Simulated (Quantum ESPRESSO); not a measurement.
# ZnO (zincite): the gap against the share of exact exchange, part 3 of 3

Aim: the gap of ZnO (zincite) for a series of mixing parameters, and the slope.

Quantum ESPRESSO 7.5; DFT PBE, scalar-relativistic, plane waves, PseudoDojo norm-conserving pseudopotentials, table sr-pbe-0.4.1-standard (the session's first sound run).

So far. Step 7 (Hybrid run, α = 0.2): At α = 0.2 the gap is 2.216 eV, +344 meV from α = 0.15.

## Step 8: Hybrid run, α = 0.25

Level of this step: DFT HSE-type hybrid, scalar-relativistic, plane waves, PseudoDojo norm-conserving pseudopotentials, table sr-pbe-0.4.1-standard (Quantum ESPRESSO).

The geometry of step 7 again, with the exact exchange changed.

scf.in reads:

```
&control
   calculation = 'scf'
   prefix = 'x'
   outdir = './tmp'
   pseudo_dir = './pseudo'
   tprnfor = .false.
   tstress = .false.
/
&system
   ibrav = 0
   nat = 4
   ntyp = 2
   ecutwfc = 84.0
   input_dft = 'hse'
   occupations = 'fixed'
   nbnd = 28
   nqx1 = 3
   nqx2 = 3
   nqx3 = 2
   ecutfock = 126
   exx_fraction = 0.25
/
&electrons
   conv_thr = 1.0d-08
   mixing_beta = 0.7
   electron_maxstep = 100
/
ATOMIC_SPECIES
 Zn     65.3800  Zn.upf
 O      15.9990  O.upf
CELL_PARAMETERS angstrom
     3.249308000    0.000000000    0.000000000
    -1.624654000    2.813983000    0.000000000
     0.000000000    0.000000000    5.205709000
ATOMIC_POSITIONS crystal
 Zn     0.333333000   0.666667000   0.500000000
 Zn     0.666667000   0.333333000   0.000000000
 O      0.666667000   0.333333000   0.379010000
 O      0.333333000   0.666667000   0.879010000
K_POINTS automatic
 6 6 4 0 0 0
```

Run with:

```sh
OMP_NUM_THREADS=1 mpirun -n 8 pw.x -nk 8 -in scf.in > scf.out
```

The log of the run:

```text
[banner, memory and clock lines left out]
Program PWSCF v.7.5

     IMPORTANT: XC functional enforced from input :
     Exchange-correlation= HSE
                           (   1   4  12   4   0   0   0)
     EXX-fraction              =        0.25
     Any further DFT definition will be discarded
     Please, verify this is what you really want

     EXX fraction changed:   0.25
     Message from routine setup :
     BEWARE: nonlinear core correction is not consistent with hybrid XC
[...]
estimated scf accuracy    <          1.9E-09 Ry

     convergence has been achieved in   1 iterations

     Using ACE for calculation of exact exchange
     ACE projected onto    28 (nbndproj) and applied to    28 (nbnd) bands

!!   total energy              =    -898.41773566 Ry
     Harris-Foulkes estimate   =    -898.41773566 Ry
     est. exchange err (dexx)  =          8.8E-10 Ry
     - averaged Fock potential =      39.22529094 Ry
     + Fock energy (ACE)       =     -19.61267056 Ry

     EXX self-consistency reached

     XML data file, charge density, pseudopotentials, collected wavefunctions
```

Wall time 2.4 min (8 MPI ranks of Intel Xeon at 2.60GHz (Ice Lake), shared host); peak memory 1.4 GiB; 19 min of CPU time.

At α = 0.25 the gap is 2.565 eV, +349 meV from α = 0.2.

## Step 9: Hybrid run, α = 0.3

Against step 8, at the same geometry, the exact exchange changes.

scf.in: that of step 8 with these lines changed.

```diff
@@ -20,3 +20,3 @@
    ecutfock = 126
-   exx_fraction = 0.25
+   exx_fraction = 0.3
 /
```

The log of the run:

```text
[banner, memory and clock lines left out]
Program PWSCF v.7.5

     IMPORTANT: XC functional enforced from input :
     Exchange-correlation= HSE
                           (   1   4  12   4   0   0   0)
     EXX-fraction              =        0.25
     Any further DFT definition will be discarded
     Please, verify this is what you really want

     EXX fraction changed:   0.30
     Message from routine setup :
     BEWARE: nonlinear core correction is not consistent with hybrid XC
[...]
estimated scf accuracy    <          7.9E-09 Ry

     convergence has been achieved in   1 iterations

     Using ACE for calculation of exact exchange
     ACE projected onto    28 (nbndproj) and applied to    28 (nbnd) bands

!!   total energy              =    -897.62259371 Ry
     Harris-Foulkes estimate   =    -897.62259372 Ry
     est. exchange err (dexx)  =          4.3E-09 Ry
     - averaged Fock potential =      47.09862390 Ry
     + Fock energy (ACE)       =     -23.54937278 Ry

     EXX self-consistency reached

     XML data file, charge density, pseudopotentials, collected wavefunctions
```

The job ended after 2.4 min (8 MPI ranks; peak memory 1.4 GiB).

At α = 0.3 the gap is 2.919 eV, +354 meV from α = 0.25.

## Step 10: Hybrid run, α = 0.35

The geometry of step 9 again, with the exact exchange changed.

scf.in: that of step 9 with these lines changed.

```diff
@@ -20,3 +20,3 @@
    ecutfock = 126
-   exx_fraction = 0.3
+   exx_fraction = 0.35
 /
```

The log of the run:

```text
[banner, memory and clock lines left out]
Program PWSCF v.7.5

     IMPORTANT: XC functional enforced from input :
     Exchange-correlation= HSE
                           (   1   4  12   4   0   0   0)
     EXX-fraction              =        0.25
     Any further DFT definition will be discarded
     Please, verify this is what you really want

     EXX fraction changed:   0.35
     Message from routine setup :
     BEWARE: nonlinear core correction is not consistent with hybrid XC
[...]
estimated scf accuracy    <          8.2E-09 Ry

     convergence has been achieved in   2 iterations

     Using ACE for calculation of exact exchange
     ACE projected onto    28 (nbndproj) and applied to    28 (nbnd) bands

!!   total energy              =    -896.82897793 Ry
     Harris-Foulkes estimate   =    -896.82897794 Ry
     est. exchange err (dexx)  =          9.7E-09 Ry
     - averaged Fock potential =      54.98057122 Ry
     + Fock energy (ACE)       =     -27.49033392 Ry

     EXX self-consistency reached

     XML data file, charge density, pseudopotentials, collected wavefunctions
```

Elapsed: 2.4 min, on 8 MPI ranks; peak memory 1.4 GiB.

At α = 0.35 the gap is 3.277 eV, +358 meV from α = 0.3.

## Step 11: Hybrid run, α = 0.4

The geometry of step 10 again, with the exact exchange changed.

scf.in: that of step 10 with these lines changed.

```diff
@@ -20,3 +20,3 @@
    ecutfock = 126
-   exx_fraction = 0.35
+   exx_fraction = 0.4
 /
```

The log of the run:

```text
[banner, memory and clock lines left out]
Program PWSCF v.7.5

     IMPORTANT: XC functional enforced from input :
     Exchange-correlation= HSE
                           (   1   4  12   4   0   0   0)
     EXX-fraction              =        0.25
     Any further DFT definition will be discarded
     Please, verify this is what you really want

     EXX fraction changed:   0.40
     Message from routine setup :
     BEWARE: nonlinear core correction is not consistent with hybrid XC
[...]
estimated scf accuracy    <          2.8E-09 Ry

     convergence has been achieved in   1 iterations

     Using ACE for calculation of exact exchange
     ACE projected onto    28 (nbndproj) and applied to    28 (nbnd) bands

!!   total energy              =    -896.03686801 Ry
     Harris-Foulkes estimate   =    -896.03686801 Ry
     est. exchange err (dexx)  =          2.8E-09 Ry
     - averaged Fock potential =      62.87153758 Ry
     + Fock energy (ACE)       =     -31.43582169 Ry

     EXX self-consistency reached

     XML data file, charge density, pseudopotentials, collected wavefunctions
```

It took 2.8 min on 8 MPI ranks; peak memory 1.4 GiB; 23 min of CPU time.

At α = 0.4 the gap is 3.639 eV, +362 meV from α = 0.35.

## Step 12: Hybrid run, α = 0.45

The geometry of step 11 again, with the exact exchange changed.

scf.in: that of step 11 with these lines changed.

```diff
@@ -20,3 +20,3 @@
    ecutfock = 126
-   exx_fraction = 0.4
+   exx_fraction = 0.45
 /
```

The log of the run:

```text
[banner, memory and clock lines left out]
Program PWSCF v.7.5

     IMPORTANT: XC functional enforced from input :
     Exchange-correlation= HSE
                           (   1   4  12   4   0   0   0)
     EXX-fraction              =        0.25
     Any further DFT definition will be discarded
     Please, verify this is what you really want

     EXX fraction changed:   0.45
     Message from routine setup :
     BEWARE: nonlinear core correction is not consistent with hybrid XC
[...]
estimated scf accuracy    <          9.9E-09 Ry

     convergence has been achieved in   1 iterations

     Using ACE for calculation of exact exchange
     ACE projected onto    28 (nbndproj) and applied to    28 (nbnd) bands

!!   total energy              =    -895.24623554 Ry
     Harris-Foulkes estimate   =    -895.24623555 Ry
     est. exchange err (dexx)  =          8.5E-09 Ry
     - averaged Fock potential =      70.77058329 Ry
     + Fock energy (ACE)       =     -35.38538646 Ry

     EXX self-consistency reached

     XML data file, charge density, pseudopotentials, collected wavefunctions
```

It took 2.7 min on 8 MPI ranks; peak memory 1.4 GiB; 22 min of CPU time.

At α = 0.45 the gap is 4.005 eV, +366 meV from α = 0.4.

## Step 13: Results

* α = 0.01: gap 0.936 eV
* α = 0.05: gap 1.199 eV
* α = 0.1: gap 1.532 eV
* α = 0.15: gap 1.872 eV
* α = 0.2: gap 2.216 eV
* α = 0.25: gap 2.565 eV
* α = 0.3: gap 2.919 eV
* α = 0.35: gap 3.277 eV
* α = 0.4: gap 3.639 eV
* α = 0.45: gap 4.005 eV

The gap grows almost linearly with the share α of exact exchange: E_g = 0.84 eV + 6.98 eV · α, with a largest miss of 27 meV. The exchange is screened beyond 1/ω with ω = 0.106 per bohr, so only its short-range part is mixed in. The gap is read on the 6×6×4 mesh, with exchange summed on 3×3×2 points; an extremum off the mesh would lower it, and a coarse exchange sum shifts gap and slope. Total energies of these runs are not comparable with the semilocal one. The pseudopotentials and their core corrections were made with PBE.

[Launcher and loader lines and one remark on files are left out of these logs.]

[Logs are printed without paths, hosts, clocks, repeated set-up lines and the standing remarks that a program may print on its own settings, such as how far it seeks lower states.]

[Hosts, paths, dates, database ids (printed as entryN), source tags and the programs' standing remarks are cut or masked in the printed files.]
